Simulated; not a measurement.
# The PbSe/SnTe superlattice along [001]: levels across the interface, part 2 of 2

How do the two sides of the PbSe/SnTe superlattice along [001] line up? Spin–orbit coupling is left out of the bands throughout.

DFT, LDA, plane-wave PAW, default files, scalar-relativistic.

So far: The starting structure; Relaxation; Layer-resolved bands, DOS and potential.

### 3. Layer-resolved bands, DOS and potential (continued)

Sums over each group's atoms; left-over states aren't shared out by site. Site centres, by row:

```csv
group,element,shell,occupied states,centre of occupied part (eV),centre up to the window's top (eV)
PbSe middle,Pb,6s,1.945,-7.642,-7.418
PbSe middle,Pb,6p,1.644,-4.442,0.09033
PbSe middle,Pb,5d,9.997,-17,-17
PbSe middle,Se,4s,1.833,-12.16,-11.12
PbSe middle,Se,4p,4.519,-2.991,-2.034
SnTe middle,Sn,5s,1.881,-6.103,-5.724
SnTe middle,Sn,5p,2.012,-4.037,-0.4682
SnTe middle,Sn,4d,9.998,-21.35,-21.35
SnTe middle,Te,5s,1.798,-10.39,-9.294
SnTe middle,Te,5p,4.262,-2.888,-1.893
other atoms,Pb,6s,5.836,-7.626,-7.403
other atoms,Pb,6p,5.009,-4.384,0.07178
other atoms,Pb,5d,29.99,-16.98,-16.98
other atoms,Se,4s,5.508,-12.15,-11.12
other atoms,Se,4p,13.54,-2.981,-1.995
other atoms,Sn,5s,5.643,-6.121,-5.735
other atoms,Sn,5p,5.95,-4.104,-0.4473
other atoms,Sn,4d,29.99,-21.39,-21.39
other atoms,Te,5s,5.385,-10.42,-9.304
other atoms,Te,5p,12.82,-2.911,-1.935
```

Recipe: projected DOS times atomic cross section and asymmetry factor (unpolarised light, 54.7° from the beam), occupied states only, Fermi edge at 20 K, a Lorentzian width of 0.1 eV growing by 0.08 eV per eV of binding energy, and a resolution of 0.6 eV. Curves are cut 10 eV under the photon energy, above any shell that the free atom's threshold puts out of reach, or at the lower edge of the window: 11.2 eV at 21.2 eV, 23.3 eV at 40.8 eV, 23.3 eV at 60 eV, 23.3 eV at 1486.7 eV and 23.3 eV at 9251.7 eV. Matrix elements of the solid and inelastic losses aren't modelled, nor non-dipole terms, which matter above 3 keV.

How the area divides among the shells (%):

```csv
shell,21.2 eV,40.8 eV,60 eV,1486.7 eV,9251.7 eV
Pb 6s,3.1,0.1,0.1,1.1,5.1
Pb 6p,7.8,0.5,0.1,0.6,2.1
Pb 5d,0.0,76.6,39.8,42.9,54.6
Se 4s,0.0,0.2,0.3,2.3,5.7
Se 4p,50.2,1.1,0.3,3.7,2.9
Sn 5s,0.1,0.2,0.1,1.4,4.3
Sn 5p,6.4,0.3,0.1,0.9,1.4
Sn 4d,0.0,19.7,58.7,42.2,12.7
Te 5s,0.2,0.2,0.2,1.8,5.7
Te 5p,32.1,1.1,0.3,3.2,5.4
```

Regions along c: PbSe middle from 1.5 to 4.5 Å, SnTe middle from 13.6 to 16.6 Å.

States with weight above 0.08 nearest the zero at M of the zone, within the window kept, -7.8 to 4.1 eV (levels that the program groups as degenerate share a row):

```csv
E (eV),"weight, total","weight, PbSe middle","weight, SnTe middle"
-3.16,2.00,0.37,0.14
-2.38,1.00,0.24,0.12
-2.38,1.00,0.05,0.04
-2.32,1.00,0.09,0.15
-2.32,1.00,0.12,0.15
-0.58,1.00,0.15,0.24
-0.57,1.00,0.03,0.07
1.43,1.00,0.19,0.19
1.44,1.00,0.05,0.04
2.86,2.00,0.06,0.43
```

States with weight above 0.08 nearest the zero at Γ of the zone, within the window kept, -7.8 to 4.1 eV (levels that the program groups as degenerate share a row):

```csv
E (eV),"weight, total","weight, PbSe middle","weight, SnTe middle"
-2.17,1.00,0.21,0.05
-2.12,2.00,0.56,0.25
-2.07,2.00,0.05,0.10
-1.76,2.00,0.08,0.46
-1.72,1.00,0.14,0.07
-1.52,1.00,0.14,0.10
-0.93,1.00,0.03,0.13
-0.92,1.00,0.09,0.24
2.00,1.00,0.20,0.06
2.13,1.00,0.05,0.13
```

The largest force component on a free atom is 0.008 eV/Å, so the atoms are at rest for these settings too.

### 4. An end member: PbSe

System of this step: PbSe. Symmetry: I4/mmm, No. 139, tetragonal system. Conventional cell: a = 4.456 Å, b = 4.456 Å, c = 6.013 Å, α = 90.00°, β = 90.00°, γ = 90.00°. Pb has 6 Se at 3.01 to 3.15 Å nearest. Nearest to Se lie 6 Pb at 3.01 to 3.15 Å. Farther neighbours and most contacts between anions are not listed.

The pure end member fixes one end of the scale.

input.yaml reads:

```yaml
crystal:
  lattice:
    - [4.455974803, 0.0, 0.0]
    - [0.0, 4.455974803, 0.0]
    - [0.0, 0.0, 6.01306]
  atoms:
    - { symbol: Pb, position: [0.0, 0.0, 0.0] }
    - { symbol: Se, position: [0.5, 0.5, 0.0] }
    - { symbol: Pb, position: [0.5, 0.5, 0.5] }
    - { symbol: Se, position: [0.0, 0.0, 0.5] }
kpoints:
  mp_grid: { grid: [8, 8, 6] }
scf:
  occupations: { method: fermi_dirac, width: 0.02 }
  n_extra_bands: 8
hamiltonian:
  xc: lda
  pseudopotentials: { kind: paw }
output:
  forces: true
  stress: true
  write_potential: true
  volumetric_format: []
  dos:
    projected: true
    de: 0.05
    e_range: [-30, 12]
    nscf_kmesh: { grid: [10, 10, 8] }
```

Command:

```console
> dft run input.yaml --threads 4 --pin off --max-ram 10240MiB --backend cpu --events-out ev --progress --plain --runs-dir out
```

Wall time 5.6 s (4 threads of Intel Xeon Platinum 8488C (Sapphire Rapids), shared host); peak memory 0.59 GiB; 21 s of CPU time.

This step gave:

```
free energy                                    : -33973.1378 eV
Fermi energy                                   : 8.165 eV
symmetry operations                            : 32
pressure                                       : -3.583 GPa
gap on the k-mesh                              : 0.2434 eV
share of occupied states in no projected shell : 0.0024 of the occupied states in the window
```

From the valence-band maximum. Table of planar mean, electrostatic potential by z:

```csv
z (Å),"planar mean, electrostatic potential (eV)"
0.00,-8.11
0.27,-7.69
0.40,-7.02
0.67,-4.13
0.80,-1.93
1.07,1.65
1.20,2.44
1.47,3.06
1.60,3.00
1.87,2.11
2.00,1.02
2.27,-3.06
2.41,-5.08
2.67,-7.41
2.81,-7.88
3.07,-8.08
3.21,-7.88
3.47,-6.52
3.61,-5.08
3.88,-0.815
4.01,1.02
4.28,2.69
4.41,3.00
4.68,2.88
4.81,2.44
5.08,0.191
5.21,-1.93
5.48,-5.87
5.61,-7.02
5.88,-8.01
```

Recipe: projected DOS times atomic cross section and asymmetry factor (unpolarised light, 54.7° from the beam), occupied states only, Fermi edge at 300 K, a Lorentzian width of 0.1 eV growing by 0.05 eV per eV of binding energy, and a resolution of 0.1 eV. Curves are cut 10 eV under the photon energy, above any shell that the free atom's threshold puts out of reach, or at the lower edge of the window: 11.1 eV at 21.2 eV, 18.3 eV at 40.8 eV, 18.3 eV at 1486.7 eV, 18.3 eV at 2150 eV and 18.3 eV at 5414.7 eV. Matrix elements of the solid and inelastic losses aren't modelled, nor non-dipole terms, which matter above 3 keV.

Share of each shell in the spectrum's area (%), by photon energy:

```csv
shell,21.2 eV,40.8 eV,1486.7 eV,2150 eV,5414.7 eV
Pb 6s,5.1,0.1,2.2,2.5,4.4
Pb 6p,12.4,0.6,1.1,1.2,2.0
Pb 5d,0.0,97.6,84.8,85.4,82.8
Se 4s,0.0,0.3,4.6,4.6,6.1
Se 4p,82.5,1.4,7.3,6.3,4.6
```

### 5. An end member: SnTe

System of this step: SnTe. The structure is cubic, space group Fm-3m (No. 225). Conventional cell: a = 6.302 Å, b = 6.302 Å, c = 6.302 Å, α = 90.00°, β = 90.00°, γ = 90.00°. Sn has 6 Te at 3.15 Å nearest. Te has 6 Sn at 3.15 Å nearest. Farther neighbours and most contacts between anions are not listed.

input.yaml, the sections that differ from step 4:

```yaml
crystal:
  lattice:
    - [4.455974803, 0.0, 0.0]
    - [0.0, 4.455974803, 0.0]
    - [0.0, 0.0, 6.3017]
  atoms:
    - { symbol: Sn, position: [0.0, 0.0, 0.0] }
    - { symbol: Te, position: [0.5, 0.5, 0.0] }
    - { symbol: Sn, position: [0.5, 0.5, 0.5] }
    - { symbol: Te, position: [0.0, 0.0, 0.5] }
# kpoints, scf, hamiltonian, output: as in step 4
```

It took 6 s on 4 threads; peak memory 0.59 GiB; 23 s of CPU time.

Numbers from this step:

| Property | Result |
| --- | --- |
| free energy | -25414.5332 eV |
| energy at zero smearing | -25414.5331 eV |
| Fermi energy | 9.343 eV |
| pressure | -1.487 GPa |
| gap on the k-mesh | 0.1064 eV |
| share of occupied states in no projected shell | 0.0029 of the occupied states in the window |

Maxima picked by a test of local sharpness, so broad peaks and shoulders can be missing; peaks within 0.45 eV of a curve's cut are left out. Valence peaks, by row:

```csv
photon energy (eV),binding energy (eV),height (% of the maximum within 13 eV),main shell,its share (%)
21.2,7.647,26.68,Te 5p,96.67
21.2,2.747,93.73,Te 5p,83
21.2,2.147,100,Te 5p,86.92
21.2,0.9468,70.74,Te 5p,88.52
60,21.7,15691,Sn 4d,100
60,11.4,100,Te 5s,69.48
60,7.597,63.55,Sn 5s,64.93
60,2.747,39.59,Te 5p,53.14
60,2.147,42.85,Te 5p,54.85
60,0.8968,40.04,Te 5p,42.33
1487,21.7,1922,Sn 4d,99.97
1487,11.4,100,Te 5s,87.05
1487,7.597,68.06,Sn 5s,66.74
1487,2.747,66.9,Te 5p,72
1487,2.147,71.6,Te 5p,75.16
1487,0.8968,60.31,Te 5p,64.32
5415,21.7,363.6,Sn 4d,99.86
5415,11.4,100,Te 5s,91.68
5415,7.547,63.89,Sn 5s,73.94
5415,2.747,46.98,Te 5p,70.81
5415,2.147,50.7,Te 5p,73.29
5415,0.8968,45.99,Te 5p,58.26
8048,21.7,185.7,Sn 4d,99.75
8048,11.4,100,Te 5s,92.91
8048,7.547,61.84,Sn 5s,76.96
8048,2.747,38.15,Te 5p,69
8048,2.147,41.39,Te 5p,71.04
8048,0.8968,39.52,Te 5p,53.65
```

From the valence-band maximum. Table of planar mean, electrostatic potential by z:

```csv
z (Å),"planar mean, electrostatic potential (eV)"
0.00,-1.32
0.14,-1.77
0.28,-2.87
0.56,-4.47
0.70,-3.94
0.84,-2.44
0.98,-0.572
1.12,0.926
1.40,2.33
1.54,2.54
1.68,2.47
1.82,2.11
1.96,1.43
2.10,0.257
2.38,-3.28
2.52,-4.34
2.66,-4.34
2.80,-3.47
2.94,-2.27
3.22,-1.44
3.36,-2.27
3.50,-3.47
3.64,-4.34
3.78,-4.34
4.06,-1.50
4.20,0.257
4.34,1.43
4.48,2.11
4.62,2.47
4.76,2.54
5.04,1.82
5.18,0.926
5.32,-0.572
5.46,-2.44
5.60,-3.94
5.88,-3.99
6.02,-2.87
6.16,-1.77
```

Recipe: projected DOS times atomic cross section and asymmetry factor (linear light, 0° from the polarisation), occupied states only, Fermi edge at 300 K, a Lorentzian width of 0.05 eV growing by 0.03 eV per eV of binding energy, and a resolution of 0.2 eV. Curves are cut 10 eV under the photon energy, above any shell that the free atom's threshold puts out of reach, or at the lower edge of the window: 11.2 eV at 21.2 eV, 23.2 eV at 60 eV, 23.2 eV at 1486.7 eV, 23.2 eV at 5414.7 eV and 23.2 eV at 8047.8 eV. Matrix elements of the solid and inelastic losses aren't modelled, nor non-dipole terms, which matter above 3 keV.

Share of each shell in the spectrum's area (%), by photon energy:

```csv
shell,21.2 eV,60 eV,1486.7 eV,5414.7 eV,8047.8 eV
Sn 5s,0.0,0.5,3.4,11.8,16.9
Sn 5p,16.0,0.1,2.0,4.3,4.8
Sn 4d,0.0,98.5,82.9,51.9,37.5
Te 5s,0.1,0.5,4.5,15.6,22.4
Te 5p,83.8,0.5,7.2,16.4,18.4
```

Cross sections used, in Mb an electron:

```csv
shell,21.2 eV,60 eV,1486.7 eV,5414.7 eV,8047.8 eV
Sn 5s,0.0091,0.050,6.1e-4,5.4e-5,2.4e-5
Sn 5p,0.64,0.028,3.7e-4,2.2e-5,7.9e-6
Sn 4d,-,4.0,0.0037,7.0e-5,1.7e-5
Te 5s,0.034,0.061,8.4e-4,7.4e-5,3.3e-5
Te 5p,1.4,0.050,6.2e-4,3.9e-5,1.4e-5
```

### 6. Outcome

What this shows: No offset is given: the route used here needs clear gaps, and this functional, which underestimates gaps, leaves none in the superlattice. A full set of core levels wasn't obtained in this session. At 21.2 eV the valence spectrum has its highest listed peak within 10.8 eV at 2.3 eV (Se 4p). At 1486.7 eV the valence spectrum has its highest listed peaks within 13 eV at 2.3 eV (mixed, Se 4p leading), 7.4 eV (mixed, Sn 5s leading), 8.2 eV (mixed, Pb 6s leading) and 12.8 eV (mixed, Se 4s leading), and the deeper Pb 5d line at 17.0 eV is higher still (without the spin–orbit splitting that a measurement shows). The shell named is the one with most of the intensity, cross sections included, not always the one with most states there. The k-mesh shows a small opening between filled and empty bands, but along the path they come within 0.05 eV of each other or close in steeply between the sampled points, which is below what this mesh and smearing resolve, so no gap is quoted; energies count from the top of the filled bands on the mesh, a little under the Fermi level. Semilocal functionals put filled localised shells such as Pb 5d too near the top of the filled states. Spin–orbit coupling is left out, which matters for the heavy atoms here.

[Logs are printed without paths, hosts, clocks, repeated set-up lines and the standing remarks that a program may print on its own settings, such as how far it seeks lower states.]

[Hosts, paths, dates, database ids (printed as entryN), source tags and the programs' standing remarks are cut or masked in the printed files.]

[Maps of the electrostatic potential energy from the program leave out the sawtooth potential of an applied field or a dipole correction, so their vacuum need not be flat; work functions include it.]
